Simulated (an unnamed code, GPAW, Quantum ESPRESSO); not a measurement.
# CdF2: valence-band photoemission, part 2 of 2

What would valence photoemission of CdF2 look like, and what sets its shape? Spin–orbit coupling is left out of the bands throughout.

unnamed code, Quantum ESPRESSO 7.5 and GPAW 26.7.0; DFT, LDA, plane-wave PAW, default files, scalar-relativistic (the session's first sound run).

So far, gap on the k-mesh (eV): step 2 (the base run, LDA) 2.81; step 3 (with PBEsol) 2.94; step 4 (a coarser DOS mesh, LDA) 2.81.

## Step 5: Quantum ESPRESSO: self-consistent run

This step: DFT, LDA, plane waves, ultrasoft GBRV pseudopotentials, scalar-relativistic (Quantum ESPRESSO 7.5).

The main run's cell is run in Quantum ESPRESSO, with other potentials, to see which digits hang on the program.

scf.in

```
&control
  calculation = 'scf'
  prefix = 'pes'
  outdir = './tmp'
  pseudo_dir = './pp'
  tprnfor = .true.
  tstress = .true.
/
&system
  ibrav = 0
  nat = 3
  ntyp = 2
  ecutwfc = 40.0
  ecutrho = 200.0
  occupations = 'smearing'
  nbnd = 23
  smearing = 'fd'
  degauss = 0.00147
/
&electrons
  conv_thr = 3e-09
  mixing_beta = 0.5
  electron_maxstep = 120
/
ATOMIC_SPECIES
Cd 112.4140 cd_lda_v1.uspp.F.UPF
F 18.9984 f_lda_v1.4.uspp.F.UPF
CELL_PARAMETERS angstrom
 0.000000000 2.694000000 2.694000000
 2.694000000 0.000000000 2.694000000
 2.694000000 2.694000000 0.000000000
ATOMIC_POSITIONS crystal
Cd 0.000000000 0.000000000 0.000000000
F 0.750000000 0.750000000 0.750000000
F 0.250000000 0.250000000 0.250000000
K_POINTS automatic
8 8 8 0 0 0
```

Run with:

```bash
$ OMP_NUM_THREADS=1 mpirun -n 2 pw.x -nk 2 -in scf.in > scf.out
```

This step gave:

* free energy: -2881.5460 eV
* Fermi energy: 5.989 eV
* pressure: -5.708 GPa
* gap on the k-mesh: 2.757 eV

At this level the gap is 2.76 eV on the k-mesh of the self-consistent run, which can miss the band edges.

## Step 6: Quantum ESPRESSO: denser mesh

The levels for the density of states are solved on the fixed potential, without another SCF cycle.

nscf.in, as its differences from scf.in of step 5:

```diff
@@ -1,3 +1,3 @@
 &control
-  calculation = 'scf'
+  calculation = 'nscf'
   prefix = 'pes'
@@ -5,4 +5,3 @@
   pseudo_dir = './pp'
-  tprnfor = .true.
-  tstress = .true.
+  verbosity = 'high'
 /
@@ -23,2 +22,3 @@
   electron_maxstep = 120
+  diago_full_acc = .true.
 /
@@ -36,2 +36,2 @@
 K_POINTS automatic
-8 8 8 0 0 0
+14 14 14 0 0 0
```

Run with:

```bash
$ OMP_NUM_THREADS=1 mpirun -n 2 pw.x -nk 2 -in nscf.in > nscf.out
```

Numbers from this step:

- Fermi energy: 6.133 eV

## Step 7: Projected DOS and spectra

projwfc.x splits the states by atom and shell, which the spectra need, since each shell has its own cross section.

projwfc.in

```
&projwfc
  prefix = 'pes'
  outdir = './tmp'
  filpdos = 'pes'
  ngauss = 0
  degauss = 0.00735
  DeltaE = 0.05
  Emin = -21.87
  Emax = 18.13
/
```

Run with:

```bash
$ OMP_NUM_THREADS=1 mpirun -n 2 projwfc.x -nk 2 -in projwfc.in > projwfc.out
```

Numbers from this step:

```yaml
gap_from_the_dos_mesh: 2.76 eV
share_of_occupied_states_in_no_projected_shell: 0.0019 of the occupied states in the window
```

The DOS has structure finer than the step of the table below, so its rows give means over 2 eV, whole bins alone (the curve runs from -20.8 to 13.7 eV). Peaks (eV: height): total -19.9: 6.66, -5.2: 9.74, -4.3: 14.2, -0.5: 11.2; F 2p -5.2: 2.37, -2.0: 3.76, -0.5: 9.46; Cd 4d -5.2: 7.08, -4.3: 13.5, -0.5: 1.72; Cd 5p -20.0: 0.679, 9.7: 1.42, 12.7: 1.83, 13.4: 2; Cd 5s -3.5: 0.487, 7.0: 0.798, 7.6: 0.918, 9.8: 0.322.

The DOS by E, zero at the valence-band maximum; means over each step; values in states/eV/cell:

| E (eV) | total | F 2p | Cd 4d | Cd 5p | Cd 5s | F 2s |
| --- | --- | --- | --- | --- | --- | --- |
| -8 | 0 | 0 | 0 | 0 | 0 | 0 |
| -6 | 1.61 | 0.397 | 1.17 | 0.0232 | 0.0111 | 8.2e-4 |
| -4 | 4.08 | 0.763 | 3.15 | 0.0158 | 0.125 | 0.0180 |
| -2 | 2.88 | 2.28 | 0.318 | 0.203 | 0.0509 | 0.0249 |
| 0 | 2.43 | 2.08 | 0.332 | 0.0124 | 9.2e-4 | 0.00406 |
| 2 | 0.00297 | 9.6e-5 | 0 | 1.2e-4 | 0.00226 | 4.8e-4 |
| 4 | 0.117 | 0.0170 | 1.2e-4 | 0.0192 | 0.0640 | 0.0159 |
| 6 | 0.451 | 0.0925 | 6.1e-4 | 0.0700 | 0.251 | 0.0349 |
| 8 | 0.453 | 0.0925 | 4.0e-4 | 0.0371 | 0.306 | 0.0116 |
| 10 | 0.955 | 0.0864 | 0.00201 | 0.594 | 0.124 | 0.0583 |
| 12 | 0.943 | 0.0654 | 0.00106 | 0.712 | 0.0192 | 0.0244 |

Maxima picked by a test of local sharpness, so broad peaks and shoulders can be missing; peaks within 0.45 eV of a curve's cut are left out. Valence peaks, by row:

| photon energy (eV) | binding energy (eV) | height (% of the maximum within 13 eV) | main shell | its share (%) |
| --- | --- | --- | --- | --- |
| 21.2 | 4.43 | 60.41 | Cd 4d | 80.23 |
| 21.2 | 1.98 | 55.39 | F 2p | 92.69 |
| 21.2 | 0.38 | 100 | F 2p | 92.38 |
| 100 | 19.83 | 21.16 | F 2s | 99.24 |
| 100 | 5.08 | 33.6 | F 2p | 57.22 |
| 100 | 4.48 | 34.76 | Cd 4d | 61.62 |
| 100 | 1.98 | 55.74 | F 2p | 96.17 |
| 100 | 0.38 | 100 | F 2p | 96.46 |
| 1487 | 19.83 | 16.69 | F 2s | 97.01 |
| 1487 | 4.38 | 100 | Cd 4d | 99.08 |
| 1487 | 2.28 | 11.35 | Cd 4d | 75.55 |
| 1487 | 0.38 | 19.85 | Cd 4d | 77.56 |
| 5415 | 19.83 | 26.96 | F 2s | 96.23 |
| 5415 | 4.38 | 100 | Cd 4d | 98.76 |
| 5415 | 2.33 | 11.42 | Cd 4d | 75.19 |
| 5415 | 0.38 | 17.56 | Cd 4d | 87.38 |

Spectra as before, but with a recipe of its own (widths, and in some runs the light), which changes peak heights and what is resolved: Gaussian 0.45 eV, Lorentzian 0.1 eV plus 0.05 times the binding energy, unpolarised light, analyser at 54.7°, Fermi edge at 300 K; some photon energies differ too.

## Step 8: Quantum ESPRESSO: bands

The bands are solved at chosen points on the fixed potential.

bands.in, as its differences from nscf.in of step 6:

```diff
@@ -1,3 +1,3 @@
 &control
-  calculation = 'nscf'
+  calculation = 'bands'
   prefix = 'pes'
@@ -35,3 +35,12 @@
 F 0.250000000 0.250000000 0.250000000
-K_POINTS automatic
-14 14 14 0 0 0
+K_POINTS crystal
+92
+ 0.00000000 0.00000000 0.00000000 1
+ 0.03333333 0.00000000 0.03333333 1
+ 0.06666667 0.00000000 0.06666667 1
+ 0.10000000 0.00000000 0.10000000 1
+ 0.13333333 0.00000000 0.13333333 1
+ 0.16666667 0.00000000 0.16666667 1
+ ! [... 84 more points ...]
+ 0.50000000 0.01666667 0.51666667 1
+ 0.50000000 0.00000000 0.50000000 1
```

Run with:

```bash
$ OMP_NUM_THREADS=1 mpirun -n 2 pw.x -nk 2 -in bands.in > bands.out
```

Numbers from this step:

| Quantity | Value |
| --- | --- |
| gap on the path | 2.756 eV |
| least direct gap on the path | 3.211 eV |
| valence top on path | 1.00e-4 eV |

Electronic bands along the path, in eV, zero at the valence-band maximum; v1 is the highest filled band, c1 the lowest empty one:

| point | v4 | v3 | v2 | v1 | c1 |
| --- | --- | --- | --- | --- | --- |
| Γ | -1.03 | -0.45 | -0.45 | -0.45 | 2.76 |
| 0.47 of the way | -1.79 | -0.48 | -0.34 | -0.34 | 4.79 |
| X | -3.08 | -0.55 | -0.09 | -0.09 | 7.71 |
| 0.47 of the way | -2.77 | -0.60 | -0.23 | -0.12 | 7.72 |
| U | -2.35 | -1.00 | -0.37 | -0.20 | 7.67 |
| jump to K | -2.35 | -1.00 | -0.37 | -0.20 | 7.67 |
| 0.47 of the way | -1.54 | -1.23 | -0.41 | -0.41 | 5.55 |
| Γ | -1.03 | -0.45 | -0.45 | -0.45 | 2.76 |
| 0.53 of the way | -1.47 | -1.24 | -0.42 | -0.42 | 4.88 |
| L | -1.93 | -1.93 | -0.37 | -0.37 | 6.90 |
| 0.47 of the way | -1.98 | -1.56 | -0.47 | -0.25 | 7.23 |
| W | -1.58 | -1.58 | -0.65 | 0.00 | 7.78 |
| 0.47 of the way | -2.52 | -0.61 | -0.61 | -0.04 | 7.75 |
| X | -3.08 | -0.55 | -0.09 | -0.09 | 7.71 |

At this level the gap is 2.76 eV on the path.

The path shows an indirect gap of 2.76 eV (valence top at W, conduction bottom at Γ). The least direct gap is 3.21 eV.

## Step 9: GPAW, plane waves

This step: DFT, LDA, PAW datasets of GPAW, plane waves, scalar-relativistic (GPAW 26.7.0).

GPAW, with its own PAW datasets and plane waves, is a further check on the main run's cell.

run.py

```python
import json
import numpy as np
from ase import Atoms
from ase.parallel import paropen
from gpaw import GPAW, PW, FermiDirac, Mixer, MixerDif, setup_paths

atoms = Atoms(['Cd', 'F', 'F'],
              cell=[[0.0, 2.694, 2.694], [2.694, 0.0, 2.694], [2.694, 2.694, 0.0]],
              scaled_positions=[[0.0, 0.0, 0.0], [0.75, 0.75, 0.75], [0.25, 0.25, 0.25]],
              pbc=(True, True, True))
params = dict(mode=PW(500),
              xc='LDA',
              kpts={'size': (8, 8, 8), 'gamma': True},
              occupations=FermiDirac(0.02),
              nbands=-10,
              maxiter=200,
              txt='gs.txt')
atoms.calc = calc = GPAW(**params)
atoms.get_potential_energy()
ef = calc.get_fermi_level()
nk, ns = len(calc.get_ibz_k_points()), calc.get_number_of_spins()
out = dict(free=atoms.get_potential_energy(force_consistent=True), ef=ef, nel=calc.get_number_of_electrons(), cell=atoms.cell[:], frac=atoms.get_scaled_positions(wrap=False),
           eig=[[calc.get_eigenvalues(k, s) for k in range(nk)] for s in range(ns)], forces=atoms.get_forces(apply_constraint=False))
dense = calc.fixed_density(kpts={'size': (12, 12, 12), 'gamma': True}, txt='dos.txt')
out['eig_dense'] = [[dense.get_eigenvalues(k, s) for k in range(len(dense.get_ibz_k_points()))] for s in range(ns)]
dos = dense.dos(shift_fermi_level=False)
e = ef + np.arange(-28, 12, 0.05)
out['e'], out['dos'] = e - ef, dos.raw_dos(e, width=0.1)
kpts = [[0.0, 0.0, 0.0], [0.033333, 0.0, 0.033333], [0.066667, 0.0, 0.066667], [0.1, 0.0, 0.1], ..., [0.5, 0.0, 0.5]]  # list cut here
bands = calc.fixed_density(kpts=kpts, symmetry='off', txt='bands.txt', convergence={'bands': -2})
out['band_e'] = [[bands.get_eigenvalues(k, s) for k in range(len(kpts))] for s in range(ns)]
with paropen('out.json', 'w') as f:
    json.dump(out, f, default=lambda a: a.tolist())
```

Run with:

```bash
$ OMP_NUM_THREADS=1 mpirun -n 2 gpaw python run.py > run.log
```

This step gave:

```yaml
free_energy: -12.62 eV
fermi_energy: 2.216 eV
gap_on_the_path: 2.776 eV
least_direct_gap_on_the_path: 3.219 eV
valence_top_on_path: 0 eV
gap_from_the_dos_mesh: 2.776 eV
```

The electronic bands at the labelled points (eV, zero at the valence-band maximum; v1 is the highest filled band, c1 the lowest empty one):

| point | v4 | v3 | v2 | v1 | c1 |
| --- | --- | --- | --- | --- | --- |
| Γ | -1.04 | -0.44 | -0.44 | -0.44 | 2.78 |
| 0.47 of the way | -1.79 | -0.48 | -0.33 | -0.33 | 4.81 |
| X | -3.08 | -0.55 | -0.09 | -0.09 | 7.74 |
| 0.47 of the way | -2.76 | -0.60 | -0.23 | -0.11 | 7.75 |
| U | -2.34 | -1.01 | -0.37 | -0.19 | 7.69 |
| jump to K | -2.34 | -1.01 | -0.37 | -0.19 | 7.69 |
| 0.47 of the way | -1.54 | -1.23 | -0.41 | -0.40 | 5.57 |
| Γ | -1.04 | -0.44 | -0.44 | -0.44 | 2.78 |
| 0.53 of the way | -1.46 | -1.23 | -0.41 | -0.41 | 4.89 |
| L | -1.93 | -1.93 | -0.36 | -0.36 | 6.93 |
| 0.47 of the way | -1.98 | -1.56 | -0.46 | -0.25 | 7.25 |
| W | -1.57 | -1.57 | -0.65 | 0.00 | 7.81 |
| 0.47 of the way | -2.52 | -0.61 | -0.61 | -0.04 | 7.77 |
| X | -3.08 | -0.55 | -0.09 | -0.09 | 7.74 |

The DOS has structure finer than the step of the table below, so its rows give means over 0.5 eV, whole bins alone (the curve runs from -21.7 to 7.92 eV). Peaks (eV: height): -19.88: 6.78, -5.18: 9.99, -4.28: 14.2, -1.98: 4.59, -0.38: 10.8.

The DOS by E, zero at the valence-band maximum; means over each step:

| E (eV) | DOS (states/eV/cell) |
| --- | --- |
| -21.0 | 1.2e-4 |
| -20.5 | 0.666 |
| -20.0 | 5.10 |
| -19.5 | 2.23 |
| -19.0 | 0.00810 |
| -18.5 | 0 |
| -18.0 | 0 |
| -17.5 | 0 |
| -17.0 | 0 |
| -16.5 | 0 |
| -16.0 | 0 |
| -15.5 | 0 |
| -15.0 | 0 |
| -14.5 | 0 |
| -14.0 | 0 |
| -13.5 | 0 |
| -13.0 | 0 |
| -12.5 | 0 |
| -12.0 | 0 |
| -11.5 | 0 |
| -11.0 | 0 |
| -10.5 | 0 |
| -10.0 | 0 |
| -9.5 | 0 |
| -9.0 | 0 |
| -8.5 | 0 |
| -8.0 | 0 |
| -7.5 | 0 |
| -7.0 | 0 |
| -6.5 | 0 |
| -6.0 | 0.00339 |
| -5.5 | 2.45 |
| -5.0 | 5.90 |
| -4.5 | 7.83 |
| -4.0 | 3.82 |
| -3.5 | 1.82 |
| -3.0 | 1.73 |
| -2.5 | 2.88 |
| -2.0 | 4.09 |
| -1.5 | 2.85 |
| -1.0 | 1.62 |
| -0.5 | 6.89 |
| 0.0 | 2.11 |
| 0.5 | 7.0e-5 |
| 1.0 | 0 |
| 1.5 | 0 |
| 2.0 | 0 |
| 2.5 | 1.0e-3 |
| 3.0 | 0.0323 |
| 3.5 | 0.0795 |
| 4.0 | 0.0972 |
| 4.5 | 0.172 |
| 5.0 | 0.239 |
| 5.5 | 0.246 |
| 6.0 | 0.414 |
| 6.5 | 0.577 |
| 7.0 | 0.921 |
| 7.5 | 1.07 |

## Step 10: Other settings

This step: DFT, LDA, plane-wave PAW, default files, scalar-relativistic; changed: basis.ecutrho_ratio = 9, magnetization = {"spin_polarized": true}, crystal.symmetry = {"detect": false} (unnamed code).

Some settings are changed to see whether the read-outs move.

input.yaml

```yaml
crystal:
  lattice:
    - [0.0, 2.694, 2.694]
    - [2.694, 0.0, 2.694]
    - [2.694, 2.694, 0.0]
  atoms:
    - { symbol: Cd, position: [0.0, 0.0, 0.0] }
    - { symbol: F, position: [0.75, 0.75, 0.75] }
    - { symbol: F, position: [0.25, 0.25, 0.25] }
  symmetry: { detect: false }
kpoints:
  mp_grid: { grid: [8, 8, 8] }
scf:
  occupations: { method: fermi_dirac, width: 0.02 }
  n_extra_bands: 10
hamiltonian:
  xc: lda
  pseudopotentials: { kind: paw }
output:
  forces: true
  stress: true
  dos:
    projected: true
    de: 0.05
    e_range: [-28, 12]
    nscf_kmesh: { grid: [14, 14, 14] }
basis:
  ecutrho_ratio: 9
magnetization:
  spin_polarized: true
```

Run with:

```bash
$ dft run input.yaml --threads 2 --pin off --max-ram 6144MiB --backend cpu --events-out ev --progress --plain --runs-dir out
```

Elapsed: 65 s, on 2 threads; peak memory 1.3 GiB; 2.1 min of CPU time.

Numbers from this step:

```yaml
free_energy: -9706.3152 eV
fermi_energy: 7.427 eV
symmetry_operations: 1
pressure: -5.702 GPa
gap_on_the_k_mesh: 2.811 eV
share_of_occupied_states_in_no_projected_shell: 0.0055 of the occupied states in the window
```

The two runs compared:

| quantity | this run | base run | difference |
| --- | --- | --- | --- |
| gap on the k-mesh (eV) | 2.8108 | 2.8109 | -2.7e-5 |

The gap on the k-mesh moves by 0.00 eV at most against the base run, and the converged energy is the same to the last digits.

## Step 11: The programs side by side

Same cell, functional and SCF mesh; potentials, basis and cutoffs are each program's own. Levels count from each run's own zero.

| quantity | unnamed code | QE | GPAW |
| --- | --- | --- | --- |
| gap on the path (eV) | 2.81 | 2.76 | 2.78 |

## Step 12: Outcome

```yaml
least_gap_on_the_mesh_and_the_path: 2.81 eV
strongest_listed_peak_within_13_ev_of_the_zero_at_1486p7_ev: 4.4 eV binding, mostly Cd 4d
strongest_listed_peak_within_13_ev_of_the_zero_at_21p2_ev: 0.4 eV binding, mostly F 2p
cd_4d_centre_of_the_filled_part: -4.26 eV (10.0 states an atom)
lda_4_s_on_2_threads: gap 2.81 eV, highest Al Kα peak within 13 eV at 4.4 eV (Cd 4d)
pbesol_4_s_on_2_threads: gap 2.94 eV, highest Al Kα peak within 13 eV at 4.5 eV (Cd 4d)
coarse_dos_1p3_s_on_2_threads: gap 2.81 eV on a coarse mesh, an upper bound, highest Al Kα peak within 13 eV at 4.4 eV (Cd 4d)
qe: gap 2.76 eV, highest Al Kα peak within 13 eV at 4.4 eV (Cd 4d)
other_settings_65_s_on_2_threads: gap 2.81 eV, highest Al Kα peak within 13 eV at 4.4 eV (Cd 4d)
```

CdF2 is an insulator or semiconductor at the base level (gap 2.81 eV), and its valence spectrum changes with photon energy as the shells' cross sections do. At 21.2 eV the valence spectrum has its highest listed peaks within 10.8 eV at 0.4 eV (F 2p), 2.0 eV (F 2p), 3.3 eV (F 2p), 4.4 eV (Cd 4d) and 5.1 eV (Cd 4d). At 1486.7 eV the valence spectrum has its highest listed peak within 13 eV at 4.4 eV (Cd 4d). The shell named is the one with most of the intensity, cross sections included, not always the one with most states there. In the main run, from 1486.7 eV towards hard X-rays the F 2s share grows by 14 points, as its cross section falls more slowly with photon energy than those of the shells it gains on. With PBEsol, the gap on the path moves from 2.81 to 2.94 eV. With coarser mesh for the DOS, the gap stays within 0.02 eV. The plane-wave programs agree on the gap on the path to 0.05 eV. At 21.2 eV the area is led by F 2p (71 %), at 9251.7 eV by Cd 4d (63 %). These are Kohn–Sham levels; self-energy shifts and satellites are missing. Semilocal functionals underbind filled localised shells, so the Cd 4d peak should lie deeper in a measurement, and spin–orbit coupling splits d and f lines of heavy atoms. Each run has its own recipe for the spectra (widths, photon energies, in some runs the light), so peak heights and places can differ between runs for that reason too. Semilocal Kohn–Sham gaps are too small as a rule. Spin–orbit coupling is left out, which matters for the heavy atoms here.

[Logs are printed without paths, hosts, clocks, repeated set-up lines and the standing remarks that a program may print on its own settings, such as how far it seeks lower states.]

[Hosts, paths, dates, database ids (printed as entryN), source tags and the programs' standing remarks are cut or masked in the printed files.]

[Maps of the electrostatic potential energy from the unnamed code leave out the sawtooth potential of an applied field or a dipole correction, so their vacuum need not be flat; work functions include it.]

[Peak lists hold at most the 14 tallest peaks of each spectrum; further lines can be left out.]
